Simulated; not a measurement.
# A failed many-body run on In2S3 (R-3c)

What is wrong with this input for In2S3 (R-3c)?

Method: G0W0 on PBEsol, plane waves, PAW.

## 1. The starting structure

The structure is trigonal, space group R-3c (No. 167). The conventional cell has a = 6.561 Å, b = 6.561 Å, c = 17.570 Å, α = 90.00°, β = 90.00°, γ = 120.00°. In has 6 S at 2.55 to 2.69 Å nearest. Nearest to S lie 4 In at 2.55 to 2.69 Å. Farther neighbours and most contacts between anions are not listed.

Geometry: measured cell, ions relaxed with PBEsol. The runs that relaxed it are not among those shown. The default PAW set here is soft_2. Its files were made with PBE.

## 2. First try

Input file input.yaml:

```yaml
crystal:
  lattice:
    - [3.2805, 1.8939975581, 5.8566666667]
    - [-3.2805, 1.8939975581, 5.8566666667]
    - [0.0, -3.7879951162, 5.8566666667]
  atoms:
    - { symbol: In, position: [0.3554877276, 0.3554877276, 0.3554877276] }
    - { symbol: In, position: [0.1445122724, 0.1445122724, 0.1445122724] }
    - { symbol: In, position: [0.6445122724, 0.6445122724, 0.6445122724] }
    - { symbol: In, position: [0.8554877276, 0.8554877276, 0.8554877276] }
    - { symbol: S, position: [0.5471086967, 0.9528913033, 0.25] }
    - { symbol: S, position: [0.25, 0.5471086967, 0.9528913033] }
    - { symbol: S, position: [0.9528913033, 0.25, 0.5471086967] }
    - { symbol: S, position: [0.4528913033, 0.0471086967, 0.75] }
    - { symbol: S, position: [0.75, 0.4528913033, 0.0471086967] }
    - { symbol: S, position: [0.0471086967, 0.75, 0.4528913033] }
kpoints:
  mp_grid: { grid: [2, 2, 2] }
hamiltonian:
  xc: pbesol
scf:
  occupations: { method: fixed }
gw:
  n_empty_bands: 230
  ecut_chi: 60
  qp_bands: [v3, c3]
  qp_kpoints: band_edges
  screening: { model: contour_deformation }
  q_mesh: [3, 3, 3]
```

The run is started by

```sh
$ dft run input.yaml --threads 3 --pin off --max-ram 92160MiB --backend cpu --events-out ev --progress --plain --runs-dir out
```

Numbers of over 12 decimals in the logs are rounded to 6 here.

The program printed:

```text
Error: 3 input errors — fix all and re-run
  1. invalid value for `gw.q_mesh`: axis 0: q-mesh dimension 3 must divide 2, the k-mesh dimension that kpoints.mp_grid.grid gives — every k−q must land on a point of the k-mesh
  2. invalid value for `gw.q_mesh`: axis 1: q-mesh dimension 3 must divide 2, the k-mesh dimension that kpoints.mp_grid.grid gives — every k−q must land on a point of the k-mesh
  3. invalid value for `gw.q_mesh`: axis 2: q-mesh dimension 3 must divide 2, the k-mesh dimension that kpoints.mp_grid.grid gives — every k−q must land on a point of the k-mesh
```

It took 0.09 s on 3 threads of AMD EPYC 7R13 (Zen 3), shared host; peak memory 0.038 GiB.

**Diagnosis.**

The input was rejected at the start.

The program's message: “Error: 3 input errors — fix all and re-run”

The fault: q mesh that doesn't divide the k mesh. Each q must join two points of the k mesh.

## 3. A better input

Now the one-shot GW correction: screening in the RPA, then the self-energy of the levels asked for.

input.yaml, as its differences from that of step 2:

```diff
@@ -23,4 +23,4 @@
 gw:
-  n_empty_bands: 230
-  ecut_chi: 60
+  n_empty_bands: 510
+  ecut_chi: 102
   qp_bands: [v3, c3]
@@ -28,2 +28 @@
   screening: { model: contour_deformation }
-  q_mesh: [3, 3, 3]
```

The run is started by

```sh
$ dft run input.yaml --threads 3 --pin off --max-ram 92160MiB --backend cuda --events-out ev --progress --plain --runs-dir out --devices 1 --max-vram 13GiB
```

The program printed:

```text
GPUs: using 1 of 1 available (devices: 1).
[...]
concurrent solve slots: 2 of 3 are kept, ahead of what memory takes: no pass of the eigensolver takes more rounds on 2
device memory: the entry about to start is reckoned to put 2.9 GiB on a device that reports 51.2 GiB free (of which the cap on the GPU budget leaves the run 13.0 GiB)
GPU FFT provider: cuFFT
GPU libraries: cuBLAS 13.8.2, cuFFT 12.4.0, cuSOLVER 12.3.4
Crystal: 10 atoms, lattice volume = 218.334 Å³
Basis set: ecut = 420 eV, 4243 PW (Γ)
Bands: 54, of which v1, the nominal top of the filled ones, is band 44 counted from 1 (43 counted from 0)
Symmetry: 12 space group operations
[...]
k-points: 4 of 8
[...]
GPU buffer pool allocated for 110592 grid points (all kernels)
GPU transforms: local potential and band sums: pruned to the plane-wave sphere, on 48×48×48
[...]
0    42      6.7488   -19.0900     2.4120   -16.3686  0.7071     6.4335     6.4395  root
     0    43      6.7986   -18.3441     2.4494   -15.5900  0.7027     6.4882     6.4940  root
     0    44      6.7986   -18.3441     2.4494   -15.5900  0.7027     6.4882     6.4940  root
     0    45      7.5071   -11.7877    -4.0358   -16.1651  0.7440     7.8554     7.8486  root
     0    46      9.4223   -11.1842    -3.6940   -15.1317  0.7231     9.6793     9.6758  root
     0    47      9.8533    -8.6209    -4.2961   -13.2086  0.7401    10.1499    10.1449  root
     1    42      6.0406   -18.0635     2.6301   -15.1084  0.6953     5.7084     5.7155  root
     1    43      6.8430   -18.5503     2.4018   -15.8436  0.7038     6.5325     6.5383  root
[...]
3    44      6.7326   -18.6798     2.4730   -15.8933  0.7035     6.4130     6.4191  root
     3    45      9.1900   -10.4060    -3.9513   -14.6407  0.7345     9.4780     9.4734  root
     3    46      9.1900   -10.4060    -3.9513   -14.6407  0.7345     9.4780     9.4734  root
     3    47     10.4575    -9.2272    -4.4247   -13.9428  0.7402    10.7532    10.7483  root
[key lines of the parts left out:]
SCF converged after 6 iterations
Free energy (F): -27416.484447 eV
Fermi energy:    6.861988 eV
```

It took 11 s on 1 × NVIDIA H100 80GB HBM3 (shared by 6 runs) with 3 threads; peak memory 1.5 GiB; 14 s of CPU time.

Reading the cycles: dr2 is the Hartree energy of the density residual (eV), the measure of convergence; HF is the Harris–Foulkes estimate of the energy, which meets the free energy F at convergence.

Numbers from this step:

* bands summed: 554
* RPA ε∞ on this mesh (eigenvalues): 23.26, 30.68, 30.68
* plane waves in the screening matrix: 519
* q-points in the mesh: 8
* G0W0 gap on the mesh: 1.299 eV
* k of the valence top: 0, -0.5, -0.5
* k of the conduction bottom: 0, 0, 0
* starting gap on the mesh: 0.6451 eV
* Z at the valence top: 0.7041
* Z at the conduction bottom: 0.7440
* least direct G0W0 gap on the computed points: 1.355 eV

The gap on the mesh goes from 0.65 eV to 1.30 eV, a correction of +0.65 eV. Between the two edge states, bare exchange in place of the xc potential would open the gap by 7.12 eV, and correlation takes back 6.46 eV.

## 4. Results

```yaml
first_try: refused after 0.09 s
better_run: G0W0 gap on the mesh 1.30 eV (2×2×2 mesh, 510 empty bands, screening to 102 eV)
```

What this shows: The second run differs in: empty bands, screening cutoff (eV) and q mesh. Bands and cutoff are finite, so the gap is not at the basis limit. The miss can reach some tenths of an eV and take either sign; the mesh is an error of its own. The 2×2×2 mesh is coarse for this cell (its supercell is 14 Å along the shortest edge). The RPA ε∞ on it, from the PBEsol start, is 23.26 and 30.68; such meshes misread the long-range screening, most where the gap is narrow. The RPA ε∞ on this mesh reaches over 25; with a narrow direct gap a coarse mesh can overstate it, and the correction is then too small. The many-body steps are scalar-relativistic: spin-orbit coupling is not in them.

[Paths, hosts, dates, memory and timing lines, banners, echoed tables and standing remarks are left out of the program output.]

[Logs are printed without paths, hosts, clocks, repeated set-up lines and the standing remarks that a program may print on its own settings, such as how far it seeks lower states.]

[Runs of the session that timed out or met a known fault of the program may be left out.]

[Cells called generated may have been cut or substituted from an entry of the Crystallography Open Database or the Materials Project.]

[Hosts, paths, dates, database ids (printed as entryN), source tags and the programs' standing remarks are cut or masked in the printed files.]
